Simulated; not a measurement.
## Charge state 0 of V_N (site 2) in Be3N2 (P6_3/mmc)

How does the lattice of Be3N2 (P6_3/mmc) respond to V_N (site 2) at charge 0, and which states lie at the filling edge? The model is a cell of 120 host atoms with 1 N taken out.

Main program and level: unnamed code; plane-wave PAW DFT, PBEsol; relaxation and single points of a defect supercell.

## (1) Starting point

The cell holds 119 atoms: 72 Be and 47 N. Cell: a = 9.829 Å, b = 9.829 Å, c = 9.710 Å, α = 90.0°, β = 90.0°, γ = 120.0°. It derives from Be3N2 (space group P6_3/mmc). Nearest the centre at fractional (0.500, 0.667, 0.750): Be106 at 1.64 Å, Be48 at 1.64 Å, Be107 at 1.64 Å, Be97 at 1.67 Å, Be94 at 1.67 Å, N118 at 2.84 Å, N30 at 2.84 Å, N119 at 2.84 Å.

The host's dielectric constants go in as inputs: (4.54, 4.54, 5.47) for the electrons alone, (11.71, 11.71, 32.82) with the ions, from a response run on this crystal (DFPT, PBEsol) at that run's own cell.

The cell's shortest repeat is 9.7 Å.

Spin is on, and the cell's moment is fixed at 1 μB.

## (2) Relaxing the atoms, PBEsol

Each atom starts 0.05 Å or so off its site in a random direction: a symmetric start keeps its symmetry, and would miss off-centre moves and Jahn–Teller distortions. Forces are taken at one point at (¼, ¼, ¼). The electron count is odd, so at least one spin is unpaired; this run locks the moment at 1 μB.

File q0_M1.relax/input.yaml:

```yaml
crystal:
  lattice:
    - [4.25594168, 2.45716908, 0.0]
    - [-4.25594168, 2.45716908, 0.0]
    - [0.0, 0.0, 9.71005664]
  atoms:
    - { symbol: Be, position: [0.0, 0.66666667, 0.07824696] }
    - { symbol: Be, position: [0.33333333, 0.33333333, 0.07824696] }
    - { symbol: Be, position: [0.66666667, 0.0, 0.07824696] }
    - { symbol: Be, position: [0.0, 0.33333333, 0.57824696] }
    - { symbol: Be, position: [0.33333333, 0.0, 0.57824696] }
    - { symbol: Be, position: [0.66666667, 0.66666667, 0.57824696] }
    - { symbol: Be, position: [0.0, 0.33333333, 0.92175304] }
    - { symbol: Be, position: [0.33333333, 0.0, 0.92175304] }
    - { symbol: Be, position: [0.66666667, 0.66666667, 0.92175304] }
    - { symbol: Be, position: [0.0, 0.66666667, 0.42175304] }
    - { symbol: Be, position: [0.33333333, 0.33333333, 0.42175304] }
    - { symbol: Be, position: [0.66666667, 0.0, 0.42175304] }
    - { symbol: Be, position: [0.0, 0.0, 0.25] }
    - { symbol: Be, position: [0.33333333, 0.66666667, 0.25] }
    - { symbol: Be, position: [0.66666667, 0.33333333, 0.25] }
    - { symbol: Be, position: [0.0, 0.0, 0.75] }
    - { symbol: Be, position: [0.33333333, 0.66666667, 0.75] }
    - { symbol: Be, position: [0.66666667, 0.33333333, 0.75] }
    - { symbol: "N", position: [0.0, 0.0, 0.0] }
    - { symbol: "N", position: [0.33333333, 0.66666667, 0.0] }
    - { symbol: "N", position: [0.66666667, 0.33333333, 0.0] }
    - { symbol: "N", position: [0.0, 0.0, 0.5] }
    - { symbol: "N", position: [0.33333333, 0.66666667, 0.5] }
    - { symbol: "N", position: [0.66666667, 0.33333333, 0.5] }
    - { symbol: "N", position: [0.0, 0.66666667, 0.25] }
    - { symbol: "N", position: [0.33333333, 0.33333333, 0.25] }
    - { symbol: "N", position: [0.66666667, 0.0, 0.25] }
    - { symbol: "N", position: [0.0, 0.33333333, 0.75] }
    - { symbol: "N", position: [0.33333333, 0.0, 0.75] }
    - { symbol: "N", position: [0.66666667, 0.66666667, 0.75] }
  supercell: [2, 2, 1]
  defects: [{ vacancy: 117 }]
basis:
  ecutwfc: 420
  xc_grid: 2
hamiltonian:
  xc: pbesol
kpoints:
  mp_grid: { grid: [1, 1, 1], shift: [0.25, 0.25, 0.25] }
magnetization:
  spin_polarized: true
  initial_magnetization: 1
  spin_locking: { lock_magnetization: hard }
scf:
  occupations: { method: fixed }
  max_iter: 100
output:
  forces: true
  charged_corrections:
    epsilon: [4.54, 4.54, 5.47]
    static_epsilon: [11.71, 11.71, 32.82]
relax:
  f_tol: 0.02
  max_steps: 80
  random_displacement: { amplitude: 0.05, seed: 572 }
checkpoint:
  write: "../q0_M1.relax.run"
  compress: false
  write_wavefunctions: true
  write_every: 100000
```

The run is started by

```bash
$ dft run input.yaml --threads 4 --pin off --max-ram 7536MiB --backend cpu --events-out ev --progress --plain --runs-dir out
```

Numbers of over 12 decimals in the logs are rounded to 6 here.

The program printed:

```text
[... repeated set-up lines and file paths are left out, and long positions are rounded to six places ...]
Engine: dft, aarch64-unknown-linux-gnu
Pseudopotentials: kind: paw
Pseudopotential: Be, paw, valence charge 2, recommended cutoff 420 eV (normal), Be.paw
Pseudopotential: N, paw, valence charge 5, recommended cutoff 420 eV (normal), N.paw
Functional definition: PBEsol
  exchange = pbesol_x
  correlation = pbesol_c
Crystal: 119 atoms, lattice volume = 812.349 Å³
Basis set: ecut = 420 eV, 15933 PW (Γ), exchange–correlation on 144×144×144 points (8 copies of the dense FFT grid, shifted against one another)
Bands: 309, of which v1, the nominal top of the filled ones, is band 190 counted from 1 (189 counted from 0)
Symmetry: 1 space group operations
k-points: 1
Non-local potential: Be, projectors of the file, l = 0: 2, l = 1: 2, l = 2: 1
Non-local potential: N, projectors of the file, l = 0: 2, l = 1: 2, l = 2: 1
PAW form: soft (Blöchl's): semilocal exchange-correlation on the pseudo side does not see the compensation charge
PAW frozen core: Be, regenerated for the run's functional, and the local potential with it (the file was generated under x = pbe(κ = 0.804, μ = 0.219515), c = pbe(β = 0.066725))
PAW frozen core: N, regenerated for the run's functional, and the local potential with it (the file was generated under x = pbe(κ = 0.804, μ = 0.219515), c = pbe(β = 0.066725))
PAW one-centre angular grid: Be, 110 points (default); XC on 64 Gauss nodes
PAW one-centre angular grid: N, 110 points (default); XC on 64 Gauss nodes
Initial density: superposition of atomic densities (chi_scale 0.1, normalization cell, long waves kept (reshape's long-wave potential 0.23 eV rms))
Starting moments: Σ|m| = 1 μB on 119 of 119 sites
Initial wavefunctions: pseudopotential atomic-orbital guess
Functional: x = pbesol(κ = 0.804, μ = 0.123457), c = pbesol(β = 0.046)
SCF iter   1: F=—  HF=-24459.024817 eV  |F-HF|=—  |Δ(HF+E_count)|=         —  Δρ=5.87e-2 (↑5.82e-2 ↓5.87e-2)  dr2=1.28e2  dr2_m=4.61e-2  M=1.000 μB ∫|m|=1.001 μB  β_m=0.30  ethr=3.10e-3  ⟨swp⟩=6.0  Hψ=2282  notcnv=0  defer=228
preconditioner: auto → Resta (q_TF=auto, 2.403 Å⁻¹)  ε∞=3.4  [insulator: Δε(μ)=0.828 eV  Ē_g=16.284 eV  n_scr=198 (ndim 8)  ℏωp=25.4 eV  f_vac=0.000  ε∞_Penn≈3.4]
spin=Collinear: Resta preconditioning applied to the charge; magnetization (m = ρ↑ − ρ↓) channel mixes plain (no charge-response kernel on spin).
SCF iter   2: F=—  HF=-24429.173954 eV  |F-HF|=—  |Δ(HF+E_count)|=    2.99e1  Δρ=3.05e-2 (↑3.01e-2 ↓3.05e-2)  dr2=3.47e1  dr2_m=2.47e-2  M=1.000 μB ∫|m|=1.007 μB  β_m=0.45  ethr=3.10e-3  ⟨swp⟩=2.0  Hψ=1016  notcnv=0  defer=228
SCF iter   3: F=—  HF=-24420.044323 eV  |F-HF|=—  |Δ(HF+E_count)|=    9.13e0  Δρ=1.21e-2 (↑1.21e-2 ↓1.21e-2)  dr2=2.97e0  dr2_m=3.79e-3  M=1.000 μB ∫|m|=1.049 μB  β_m=0.71  ethr=3.10e-3  ⟨swp⟩=2.5  Hψ=882  notcnv=0  defer=232
SCF iter   4: F=—  HF=-24419.584641 eV  |F-HF|=—  |Δ(HF+E_count)|=   4.60e-1  Δρ=1.38e-3 (↑1.38e-3 ↓1.33e-3)  dr2=6.00e-2  dr2_m=6.40e-5  M=1.000 μB ∫|m|=1.073 μB  β_m=0.72  ethr=7.85e-4  ⟨swp⟩=2.0  Hψ=517  notcnv=0  defer=234
SCF iter   5: F=—  HF=-24419.586995 eV  |F-HF|=—  |Δ(HF+E_count)|=   2.35e-3  Δρ=6.02e-4 (↑5.54e-4 ↓6.02e-4)  dr2=9.03e-3  dr2_m=2.06e-5  M=1.000 μB ∫|m|=1.071 μB  β_m=0.72  ethr=1.58e-5  ⟨swp⟩=3.0  Hψ=760  notcnv=0  defer=235
SCF iter   6: F=—  HF=-24419.587474 eV  |F-HF|=—  |Δ(HF+E_count)|=   4.79e-4  Δρ=1.87e-4 (↑1.87e-4 ↓1.74e-4)  dr2=5.95e-4  dr2_m=3.87e-6  M=1.000 μB ∫|m|=1.071 μB  β_m=0.84  ethr=2.38e-6  ⟨swp⟩=2.0  Hψ=888  notcnv=0  defer=235
SCF iter   7: F=—  HF=-24419.587727 eV  |F-HF|=—  |Δ(HF+E_count)|=   2.53e-4  Δρ=3.45e-5 (↑3.45e-5 ↓3.41e-5)  dr2=3.52e-5  dr2_m=7.29e-8  M=1.000 μB ∫|m|=1.071 μB  β_m=0.84  ethr=1.57e-7  ⟨swp⟩=2.0  Hψ=709  notcnv=0  defer=235
SCF iter   8: F=—  HF=-24419.587726 eV  |F-HF|=—  |Δ(HF+E_count)|=   2.59e-7  Δρ=1.90e-5 (↑1.90e-5 ↓1.85e-5)  dr2=1.09e-5  dr2_m=1.60e-8  M=1.000 μB ∫|m|=1.071 μB  β_m=0.74  ethr=2.64e-9  ⟨swp⟩=4.0  Hψ=1386  notcnv=0
SCF iter   9: F=-24419.587724 eV  HF=-24419.587724 eV  |F-HF|=4.55e-8  |Δ(HF+E_count)|=   2.14e-6  Δρ=3.32e-6 (↑3.32e-6 ↓3.14e-6)  dr2=2.48e-7  dr2_m=2.53e-9  M=1.000 μB ∫|m|=1.071 μB  ethr=2.64e-9  ⟨swp⟩=3.0  Hψ=1326  notcnv=0
SCF 1 converged in 9 iterations: F = -24419.587724 eV  dr2 = 2.48e-7
  greatest PAW one-centre occupation: 0.790 electrons in one spin orbital (limit 2), on the N atom at site 57 (counted from 0), in its partial waves of l = 0
relax step   1: F+E_penalty+E_count = -24419.58772431 eV  Δ(F+E_penalty+E_count) = +0.000e0 eV  max|allowed force component| = 1.942e0 eV/Å  Δτ_max = 0.0000 Å  (9 SCF iters, dr2 threshold 1.00e-5 eV, accepted)
[... the SCF cycles and remarks between the steps are left out from here to the last step ...]
relax step   2: F+E_penalty+E_count = -24421.48181807 eV  Δ(F+E_penalty+E_count) = -1.894e0 eV  max|allowed force component| = 1.121e0 eV/Å  Δτ_max = 0.0949 Å  (5 SCF iters, dr2 threshold 1.00e-4 eV, accepted)
relax step   3: F+E_penalty+E_count = -24422.41251512 eV  Δ(F+E_penalty+E_count) = -9.307e-1 eV  max|allowed force component| = 5.529e-1 eV/Å  Δτ_max = 0.1997 Å  (6 SCF iters, dr2 threshold 7.85e-5 eV, accepted)
relax step   4: F+E_penalty+E_count = -24422.44129322 eV  Δ(F+E_penalty+E_count) = -2.878e-2 eV  max|allowed force component| = 1.612e-1 eV/Å  Δτ_max = 0.0837 Å  (5 SCF iters, dr2 threshold 7.44e-5 eV, accepted)
relax step   5: F+E_penalty+E_count = -24422.45862678 eV  Δ(F+E_penalty+E_count) = -1.733e-2 eV  max|allowed force component| = 1.766e-2 eV/Å  Δτ_max = 0.0551 Å  (5 SCF iters, dr2 threshold 2.21e-6 eV, accepted)
iter 1 solved again at ethr=4.89e-10 eV; its pass at ethr=3.10e-3 eV (dr2=1.85e-6 eV) is discarded
SCF iter   1: F=—  HF=-24422.458628 eV  |F-HF|=—  |Δ(HF+E_count)|=         —  Δρ=8.27e-6 (↑8.27e-6 ↓8.11e-6)  dr2=1.86e-6  dr2_m=7.36e-9  M=1.000 μB ∫|m|=1.074 μB  β_m=0.30  ethr=4.89e-10  ⟨swp⟩=1.0  Hψ=1396  notcnv=0  defer=226
SCF iter   2: F=—  HF=-24422.458628 eV  |F-HF|=—  |Δ(HF+E_count)|=   2.90e-7  Δρ=4.85e-6 (↑4.85e-6 ↓4.75e-6)  dr2=6.08e-7  dr2_m=4.50e-9  M=1.000 μB ∫|m|=1.074 μB  β_m=0.47  ethr=4.89e-10  ⟨swp⟩=2.0  Hψ=723  notcnv=0  defer=226
iter 3 did not close the SCF: its close was put off for a magnetic moment that had not settled (scf_convergence_deferred on its scf_iter line)
SCF iter   3: F=-24422.458628 eV  HF=-24422.458628 eV  |F-HF|=1.21e-8  |Δ(HF+E_count)|=   8.02e-8  Δρ=1.75e-6 (↑1.75e-6 ↓1.73e-6)  dr2=8.45e-8  dr2_m=9.88e-10  M=1.000 μB ∫|m|=1.074 μB  β_m=0.68  ethr=2.64e-11  ⟨swp⟩=2.0  Hψ=1397  notcnv=0
SCF iter   4: F=-24422.458628 eV  HF=-24422.458628 eV  |F-HF|=1.15e-9  |Δ(HF+E_count)|=   3.02e-9  Δρ=3.01e-7 (↑2.81e-7 ↓3.01e-7)  dr2=2.40e-9  dr2_m=1.60e-11  M=1.000 μB ∫|m|=1.074 μB  ethr=2.23e-11  ⟨swp⟩=1.0  Hψ=1333  notcnv=0
SCF 6 converged in 4 iterations: F = -24422.458628 eV  dr2 = 2.40e-9
relax step   6: F+E_penalty+E_count = -24422.45862754 eV  Δ(F+E_penalty+E_count) = -7.601e-7 eV  max|allowed force component| = 1.755e-2 eV/Å  Δτ_max = 0.0000 Å  (4 SCF iters, accepted)
NSCF: frozen V_eff on 1 k-points
the band table was solved once a step of the walk had ended and its energy, with any forces and stress, was formed, with the checks that follow a solve (3289 applications of the Hamiltonian). They found nothing against the state; [...]
SCF converged after 4 iterations
Magnetization: 1.0000 μB (190.0000 up, 189.0000 down)
Absolute magnetization: 1.0755 μB (∫|ρ↑−ρ↓|, with the PAW one-centre terms)
Spin contamination: 0.0020 ħ² per cell (⟨S²⟩ above its minimum at these occupations)
Per-site moments (μB) at R_I (Å): [(0.000113716, 0.689995), (0.000115601, 0.690122), (0.000137681, 0.690107), [... 116 left out ...]
Free energy (F): -24422.458628 eV
Harris-Foulkes:  -24422.458628 eV  (|F-HF|=1.15e-9)
Internal energy: -24422.458628 eV  (E = F + TS)
E sigma→0 (E₀):  -24422.458628 eV
Fermi energy:    10.390114 (↑ 10.390114, ↓ 7.640698) eV
--- Per-component energies (eV) ---
  E_band       = 645.334849
  E_kinetic    = 7825.826419
  E_local      = -9734.106777  (includes V_loc(G=0)·N_el)
  E_nonlocal   = 2472.251183
  E_hartree    = 3127.406674
  E_xc         = -4272.358399
  E_vxc        = -5152.899317  (∫ρ·V_xc dr)
  E_paw        = -9896.674793  (= ΣΔE_a)
  E_vpaw       = -1020.555450  (= ΣTr[D̂ρ^β])
  E_aug_tail   = 0.004554  (compensation charges beyond the density's cutoff)
  E_ewald      = -13946.814387
  E_core_change = 2.006900  (= ΣΔE_core)
  E_smearing   = -0.000000  (= −TS)
  E_closure    = -0.000000  (closes the sum)
  Σ components = -24422.458628   (vs F -24422.458628, Δ=0.00e0)
--- Forces (eV/Å), atoms counted from 1 ---
  atom   1  Be     0.00124421    -0.00754867    -0.00213551
  atom   2  Be     0.00923283     0.00198515     0.00153769
  [... 45 atoms left out ...]
  atom  48  Be    -0.00632219     0.00194305    -0.00290611
  [... 10 atoms left out ...]
  atom  59  N      0.00661285    -0.00807885    -0.00082377
  atom  60  N      0.00453566     0.01095111     0.00412333
  [... 28 atoms left out ...]
  atom  89  N     -0.01551354    -0.00572742     0.00496253
  [... 4 atoms left out ...]
  atom  94  Be     0.00578276    -0.00332523    -0.00587784
  [... 2 atoms left out ...]
  atom  97  Be     0.00727404     0.00722341     0.00159940
  [... 8 atoms left out ...]
  atom 106  Be     0.00504204    -0.00538656    -0.00615097
  atom 107  Be     0.00822009     0.00595319    -0.00053657
  [... 10 atoms left out ...]
  atom 118  N     -0.00281322     0.01071386     0.01754717
  atom 119  N      0.00911912    -0.00799665     0.01173126
  max |Σ_I F_I| component: 3.79e-5 eV/Å
--- Band table (eV) ---
  k-point 0 ↑: bands = ["-8.2646", "-7.9952", "-7.9722", "-7.9311", [... 301 left out ...] "19.3437", "19.3860", "19.3884", "19.4436"]
  k-point 0 ↓: bands = ["-8.2543", "-7.9807", "-7.9675", "-7.9185", [... 301 left out ...] "19.3586", "19.3997", "19.4035", "19.4647"]
--- Relaxed structure (6 steps of the walk, 6 accepted, 0 SCFs on fresh bases) ---
  F+E_penalty+E_count = -24422.45862754 eV   max|allowed force component| = 1.755e-2 eV/Å
  atoms:
    - { symbol: Be, position: [0.000507, 0.333949, 0.077361] }
    - { symbol: Be, position: [0.167098, 0.166760, 0.077267] }
    [... 45 atoms left out ...]
    - { symbol: Be, position: [0.353017, 0.666190, 0.749631] }
    [... 10 atoms left out ...]
    - { symbol: N, position: [0.174613, 0.503905, 0.749635] }
    - { symbol: N, position: [0.337156, 0.828739, 0.749622] }
    [... 28 atoms left out ...]
    - { symbol: N, position: [0.662570, -0.008428, 0.749744] }
    [... 4 atoms left out ...]
    - { symbol: Be, position: [0.499702, 0.666390, 0.561460] }
    [... 2 atoms left out ...]
    - { symbol: Be, position: [0.499786, 0.666217, 0.937711] }
    [... 8 atoms left out ...]
    - { symbol: Be, position: [0.499778, 0.519415, 0.749356] }
    - { symbol: Be, position: [0.646457, 0.813013, 0.749611] }
    [... 10 atoms left out ...]
    - { symbol: N, position: [0.662320, 0.503624, 0.749622] }
    - { symbol: N, position: [0.825058, 0.829039, 0.749678] }
```

Run time: 2.6 min. Hardware: 4 threads of Arm Neoverse V2, shared host; peak memory 2.9 GiB.

Relaxation path:

```csv
step,energy less that of the first step (eV),largest force component (eV/Å)
1,0.0000,1.9422
2,-1.8941,1.1210
3,-2.8248,0.5529
4,-2.8536,0.1612
5,-2.8709,0.0177
6,-2.8709,0.0175
```

The atoms that moved most (Å, from the sites as typed, ahead of the random displacement, the mean shift of all atoms taken out):

```csv
atom,dx,dy,dz,length
Be107,-0.001,-0.197,0.000,0.197
Be48,0.170,0.096,0.000,0.195
Be106,-0.169,0.096,-0.003,0.194
Be94,-0.002,-0.001,-0.159,0.159
Be97,0.000,-0.002,0.159,0.159
N60,0.070,-0.002,0.000,0.070
N119,-0.035,-0.060,0.001,0.070
N89,0.035,-0.060,0.001,0.070
```

The largest force component ends at 0.0175 eV/Å, within the tolerance of 0.02 eV/Å. The energy fell by 2.87 eV, counted from the randomly displaced start.

The atoms nearest to the centre after the run:

```csv
atom,distance (Å)
Be107,1.439
Be48,1.442
Be106,1.446
Be97,1.823
Be94,1.831
N89,2.766
N60,2.766
N119,2.767
N118,2.769
N59,2.770
N30,2.772
```

[end of part 1 of 3]

[Logs are printed without paths, hosts, clocks, repeated set-up lines and the standing remarks that a program may print on its own settings, such as how far it seeks lower states.]

[Hosts, paths, dates, database ids (printed as entryN), source tags and the programs' standing remarks are cut or masked in the printed files.]

[A defect's name tells the site on which it was built; relaxed atoms can leave that site.]

[For some hosts the program warned that the k-mesh of the response run may be too coarse for force constants and the static dielectric constant; such warnings are not shown here.]
